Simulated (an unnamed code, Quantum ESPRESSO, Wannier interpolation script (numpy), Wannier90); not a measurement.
# CoO in the unnamed code and in Quantum ESPRESSO with Wannier90, part 2 of 2

Aim: run one cell of CoO through two programs and see how far the Hall conductivities agree.

unnamed code, and Quantum ESPRESSO with Wannier90; PBE, plane waves, spinors with spin–orbit coupling; Wannier interpolation.

So far. Step 4 (Berry-phase sums): On the meshes from coarse to fine the spin Hall component z:xy at 200 K reads -422, -422 and -421 (hbar/e) S/cm. The last step changes it by under 1 %, so at the Fermi energy the sum has settled for this model. Step 5 (The state with spin–orbit coupling, Quantum ESPRESSO): The run ends ferromagnetic, in the typed pattern.

### 7. The interface to Wannier90

Level of this step: PBE plane-wave DFT on spinors with spin-orbit coupling, PseudoDojo norm-conserving fully relativistic potentials; Wannier functions (Quantum ESPRESSO).

Overlaps between neighbouring points give spreads and the position operator; the spin matrices serve the spin current.

pw2wan.in

```
&inputpp
  outdir = './tmp', prefix = 'w', seedname = 'w'
  write_mmn = .true., write_amn = .true., write_spn = .true., spn_formatted = .true.
/
```

Run with:

```
$ OMP_NUM_THREADS=1 mpirun -n 2 pw2wannier90.x -in pw2wan.in > pw2wannier90.out
```

Log:

```text
[excerpt: banner, timings and solver notes left out]
[banner, memory and clock lines left out]
     Reading nscf_save data
     ./tmp/w.save/
     IMPORTANT: XC functional enforced from input :
     Exchange-correlation= PBE
                           (   1   4   3   4   0   0   0)
     Any further DFT definition will be discarded
     Please, verify this is what you really want
     Reading collected, re-writing distributed wavefunctions
      Spin CASE ( non-collinear )
  Wannier mode is: standalone
  -----------------
  *** Reading nnkp
  -----------------
[...]
0.000000    0.000000    0.000000  2  1  1    1.000000
[... cut ...]
  *** Compute  A projections
  Number of local k points =      216
  AMN calculated
  ---------------
  *** Compute  M
  ---------------
  Number of local k points =      216
  MMN calculated
  ------------------
  *** Compute  Spin
  ------------------
  Number of local k points =      216
  SPIN calculated
  *** Orbital terms are not computed
  *** SHC terms are not computed
  ----------------
  *** Write bands
  ----------------
  *** Plot info is not printed
  *** Parity info is not printed
  ------------
  *** Stop pp
  ------------
     Internal routines:
     Internal routines:
```

### 8. Wannier90

Wannier90 first disentangles the subspace, then fixes the gauge.

w.win

```
num_wann = 20
num_bands = 32
exclude_bands = 1-8
dis_win_max = 35.76
dis_froz_max = 15.74
dis_num_iter = 200
dis_conv_tol = 1e-7
dis_mix_ratio = 0.8
num_iter = 200
conv_tol = 1e-6
conv_window = 4
num_print_cycles = 50
guiding_centres = true
spinors = true
spn_formatted = true
write_u_matrices = true
begin projections
f=0.000000,0.000000,0.000000:s;d
f=0.500000,0.500000,0.000000:s;p
end projections
begin unit_cell_cart
ang
 -1.50800000 1.50800000 2.10724754
 1.50800000 -1.50800000 2.10724754
 1.50800000 1.50800000 -2.10724754
end unit_cell_cart
begin atoms_frac
Co 0.00000000 0.00000000 0.00000000
O 0.50000000 0.50000000 0.00000000
end atoms_frac
mp_grid = 6 6 6
begin kpoints
 0.0000000000 0.0000000000 0.0000000000
 0.0000000000 0.0000000000 0.1666666667
 0.0000000000 0.0000000000 0.3333333333
 ... (the rest of the uniform mesh)
end kpoints
```

Run with:

```
$ OMP_NUM_THREADS=1 mpirun -n 2 wannier90.x w > wannier90.out
```

Log:

```text
[excerpt: banners, tables of k-points and intermediate centres left out]
                                    SYSTEM
                                    ------
                              Lattice Vectors (Ang)
                    a_1    -1.508000   1.508000   2.107248
                    a_2     1.508000  -1.508000   2.107248
                    a_3     1.508000   1.508000  -2.107248
                   Unit Cell Volume:      19.16806  (Ang^3)
                        Reciprocal-Space Vectors (Ang^-1)
                    b_1     0.000000   2.083284   1.490851
[...]
 All done: wannier90 exiting
```

This step gave:

| Item | Value |
| --- | --- |
| gauge-invariant spread | 11.65 Å² |
| diagonal spread | 3.17e-6 Å² |
| off-diagonal spread | 1.981 Å² |
| total spread | 13.63 Å² |

Interpolated by postw90 (geninterp) along a path through the zone, the model misses the run's bands near the Fermi energy by 8.9 meV r.m.s. (65 meV at most).

### 9. Sums over the zone

The same sums are made on Wannier90's model.

A script takes Wannier90's subspace and gauge as they are, with no iterations of its own, and reads the exact spin matrices. Pairs of states closer than 0.02 eV are damped in the spin and orbital sums (the key broadening serves the optics alone). Meshes are rounded to multiples of the Wannier mesh, and the results are averaged over the point group, which imposes its zeros and equalities. Vectors are given as (σ_yz, σ_zx, σ_xy). The axis is that of the majority spin, which the programs print as a positive magnetization (up less down electrons); the magnetic moment of electrons points against their spin, so papers that count along it give the other sign.

berry.in

```
seed = w
model = wannier90
reduce_mesh = true
fermi_energy = 14.34788
temperature = 200
threads = 2
electrons = 15
moments = 0.000 -0.000 2.520  -0.000 -0.000 0.347
meshes = 30 30 30  60 60 60  90 90 90
outer_window = -6.16 35.76
frozen_window = -6.16 15.74
broadening = 0.2
plane = -0.5 -0.0 -0.5  1 0 0  0 0 1
plane_points = 61
node_window = 0.2
node_mesh = 14
```

Run with:

```
$ python berry.py berry.in
```

Log:

```text
Wannier interpolation of Berry-phase quantities

 bands 32, functions 20, k-points 216 (6 6 6), neighbours 12
 states in the outer window: 26 to 31; frozen: 16 to 19
 subspace: Omega_I = 11.6451 A^2 [...]; least singular value of the projections 3.51e-01; [...]; share on the trial orbitals 0.9919
 total spread 13.6260 A^2
   n      centre (A)                     spread (A^2)
   1    0.0000    0.0000    0.0000     1.6908
   2    0.0000    0.0000    0.0000     1.7465
   3    0.0000    0.0000    0.0000     0.4091
   4    0.0000    0.0000    0.0000     0.4496
   5    0.0000    0.0000    0.0000     0.4715
   6    0.0000    0.0000    0.0000     0.5367
[...]
sums are averaged over 16 operations of the point group (8 with time reversal)
 Fermi level of the model for 15 electrons at 200 K: 14.3480 eV (+0 meV from the typed one)
 model ready after 6 s

 anomalous Hall conductivity at the Fermi level (S/cm)
   mesh            T = 0: yz          zx          xy    |  T: yz          zx          xy       seconds   points summed
   30   30   30          0.0         0.0      -886.9  |         0.0         0.0      -825.5       9.9     27000
   60   60   60          0.0         0.0      -893.9  |         0.0         0.0      -826.4       7.9     22032
   90   90   90          0.0         0.0      -893.1  |         0.0         0.0      -825.2      22.6     62208
 mesh 30 30 30: spin Hall z:xy x:yz y:zx    -416.1      28.5      22.9; orbital    -945.9   -1054.3   -1070.2; Nernst   0.000   0.000   2.333
 mesh 60 60 60: spin Hall z:xy x:yz y:zx    -416.6      28.5      22.8; orbital    -945.9   -1054.2   -1070.7; Nernst   0.000   0.000   2.326
 mesh 90 90 90: spin Hall z:xy x:yz y:zx    -416.0      28.4      23.0; orbital    -946.0   -1054.2   -1070.7; Nernst   0.000   0.000   2.341
 largest part removed by the averaging on the shifted mesh 30 30 30 (noise of model and mesh): ahc 0, shc 0, ohc 4

 at the Fermi level, T = 200 K: states below 15.000, density of states 3.369 /eV a cell
 anomalous Nernst conductivity yz zx xy (A/(m K)):     0.000     0.000     2.341
 plasma energies xx yy zz (eV):    2.209    2.209    2.399
 spin moment of the model (muB):    0.000    0.000    2.986
 orbital moment about the atoms (muB):   0.0000   0.0000   0.2087
 spin Hall conductivity ((hbar/e) S/cm); rows current, columns field
   x         0.0        0.0        0.0
             0.0        0.0       28.4
             0.0      -23.0        0.0
   y         0.0        0.0      -28.4
             0.0        0.0        0.0
            23.0        0.0        0.0
   z         0.0     -416.0        0.0
           416.0        0.0        0.0
             0.0        0.0        0.0
 orbital (atom-centred) Hall conductivity ((hbar/e) S/cm); rows current, columns field
   x         0.0        0.0        0.0
             0.0        0.0    -1054.2
             0.0     1070.7        0.0
   y         0.0        0.0     1054.2
             0.0        0.0        0.0
         -1070.7        0.0        0.0
   z         0.0     -946.0        0.0
           946.0        0.0        0.0
             0.0        0.0        0.0
[...]
curvature map on 61 x 61 points: largest |Omega| x y z (A^2)      109.6      109.6      107.7

 touching points of neighbouring bands within 0.2 eV: 21 found (5 s; the search isn't exhaustive)
    k (fractional)              lower band  E-EF (eV)  Chern number
  -0.1178  -0.1178  -0.3822       15       0.104 line or unresolved
  -0.3822  -0.3822  -0.1178       15       0.104 line or unresolved
   0.1178   0.1178   0.3822       15       0.104 line or unresolved
   0.1472  -0.1472   0.2492       15      -0.061 line or unresolved
  -0.1472   0.1472   0.2492       15      -0.061 line or unresolved
   0.3822   0.3822   0.1178       15       0.104 line or unresolved
   0.2034  -0.2034  -0.0001       15      -0.195 line or unresolved
  -0.2034   0.2034  -0.0001       15      -0.195 line or unresolved
  -0.2138   0.2138  -0.2591       15      -0.033 line or unresolved
   0.2138  -0.2138  -0.2591       15      -0.033 line or unresolved
  -0.1516   0.1516  -0.2524       15      -0.051 line or unresolved
   0.1516  -0.1516  -0.2524       15      -0.051 line or unresolved
  -0.2250   0.2250   0.1252       15      -0.143 line or unresolved
   0.2250  -0.2250   0.1252       15      -0.143 line or unresolved
  -0.2621   0.2621  -0.1753       15      -0.027 line or unresolved
   0.2621  -0.2621  -0.1753       15      -0.027 line or unresolved
   0.1610  -0.1610   0.2576       15      -0.037 line or unresolved
  -0.1610   0.1610   0.2576       15      -0.037 line or unresolved
   0.0255   0.0258  -0.0258       17       0.051 line or unresolved
   0.2235  -0.2235   0.2551       15      -0.037 line or unresolved
  -0.2235   0.2235   0.2551       15      -0.037 line or unresolved

 done after 53 s
```

Run time: 54 s. Hardware: 2 threads; peak memory 0.3 GiB.

The model follows the run's bands within 1.39 eV of the Fermi energy to 8.9 meV r.m.s. and 65 meV at worst, inside the 50 and 400 meV that were set as limits.

On the meshes from coarse to fine the Hall conductivity along the spin axis at 200 K reads -825, -826 and -825 S/cm. The last step changes it by under 1 %, so at the Fermi energy the sum has settled for this model.

On the meshes from coarse to fine the spin Hall component z:xy at 200 K reads -416, -417 and -416 (hbar/e) S/cm. The last step changes it by under 1 %, so at the Fermi energy the sum has settled for this model.

### 10. Side by side

Potentials: norm-conserving in the unnamed code, norm-conserving in Quantum ESPRESSO (the same PseudoDojo files). Cutoffs 1040 and 1115.7 eV, self-consistent meshes 10×10×10 and 10×10×10, smearing 0.05 and 0.136 eV.

| quantity | unnamed code | Quantum ESPRESSO |
| --- | --- | --- |
| Hall conductivity along the spin axis (S/cm) | -832 | -825 |
| Nernst conductivity along the spin axis (A/(m K)) | 2.34 | 2.34 |
| spin Hall conductivity ((hbar/e) S/cm) | -421 | -416 |
| miss along the path near the Fermi energy, r.m.s. (eV) | 0.007239 | 0.0089 |

The runs together. Anomalous Hall conductivity against shift of the Fermi energy, zero at the neutral filling:

| shift of the Fermi energy (eV) | unnamed code (S/cm) | Quantum ESPRESSO (S/cm) |
| --- | --- | --- |
| -1.50 | -16.4 | -18.8 |
| -1.35 | 8.2 | 2.6 |
| -1.20 | -18.5 | -0.9 |
| -1.05 | 65.1 | 65.6 |
| -0.95 | 31.3 | 28.7 |
| -0.80 | -40.8 | -35.1 |
| -0.65 | -3.4 | -13.9 |
| -0.50 | 17.8 | 14.1 |
| -0.35 | 166 | 205 |
| -0.20 | 122 | 115 |
| -0.05 | -516 | -511 |
| 0.00 | -832 | -825 |
| 0.05 | -895 | -893 |
| 0.20 | -111 | -115 |
| 0.35 | 21.8 | 23.6 |
| 0.50 | 27.7 | 28.3 |
| 0.65 | 35.7 | 35.9 |
| 0.80 | 53.2 | 52.8 |
| 0.95 | 74.5 | 70.9 |
| 1.05 | 176 | 172 |
| 1.20 | 62 | 64.6 |
| 1.35 | 67.7 | 110 |
| 1.50 | 64.4 | 86.5 |

### 11. Size in conductance quanta

The volume an atom is 9.58 Å³, and its cube root, d = 2.12 Å, serves as a length scale. One conductance quantum over that length gives (e²/h)/d = 3.874×10⁻⁵ S / 2.12×10⁻⁸ cm = 1827 S/cm. The computed -825 S/cm is -0.45 of that. For a sample with a resistivity of 50 μΩ cm (σ = 2×10⁴ S/cm, a value assumed for the example) the Hall angle would be -825/20000 = -4.1 %.

### 12. Results

```yaml
hall_conductivity_along_the_spin_axis_dft: -832 S/cm
hall_conductivity_along_the_spin_axis_quantum_espresso: -825 S/cm
spin_hall_conductivity_dft: -421 (hbar/e) S/cm
spin_hall_conductivity_quantum_espresso: -416 (hbar/e) S/cm
```

**Reading.** The Hall conductivities, -832 and -825, differ by 0.84 % of the larger. The spin Hall conductivities, -421 and -416, differ by 1.2 % of the larger. A shift of the Fermi energy by ±0.1 eV moves the largest component of the unnamed-code model between -895 and -355 S/cm, so doping, disorder or another functional can change it much. Leaving out the off-diagonal position elements (the tight-binding limit) moves the Hall vector by 0.47 %. The Nernst value follows the slope of the Hall curve: the Mott formula on that slope gives 1.9 A/(m K) against 2.3 from the full integral. Over the scan the two curves (xy) lie furthest apart at a shift of -0.40 eV (99.2 against 178), which is 8.8 % of the larger curve's peak. Both models are summed by one script on like meshes, so this tests the states and the Wannier functions, not the sum. The spin operators differ too: projected for the unnamed code, exact for Quantum ESPRESSO. postw90, at 0 K, on coarse meshes and at the typed Fermi energy, gives a Hall vector of (-2, -2, -820) S/cm on 24×24×24 and a spin Hall component z:xy of -290 on 24×24×24; sums at 0 K on such meshes scatter, so these are rough checks. The self-consistent runs give net moments of 2.97 and 2.98 μB a cell. In the results only the spin Hall component with the spin along the moments is given; where spin–orbit splittings are small, it also hangs on the damping of close pairs (0.02 eV here). Only the intrinsic part is computed; wherever there are carriers, scattering adds side-jump and skew parts of either sign. The typed magnetic state was kept; it was not shown to be the lowest, and a real sample may order otherwise. Without a Hubbard U, semilocal functionals describe the d shells of such compounds poorly.

[Logs and program files are shortened in this print: banners, set-up blocks, solver, clock and traceback lines can be left out without a mark of their own.]

[Logs are printed without paths, hosts, clocks, repeated set-up lines and the standing remarks that a program may print on its own settings, such as how far it seeks lower states.]

[Hosts, paths, dates, database ids (printed as entryN), source tags and the programs' standing remarks are cut or masked in the printed files.]

[Where a cell is said to come from a database of computed structures, the database is the Materials Project.]

[Lattice constants of own cells that a recipe calls measured were typed without a cited source.]

[This study's Quantum ESPRESSO runs used version 7.5.]
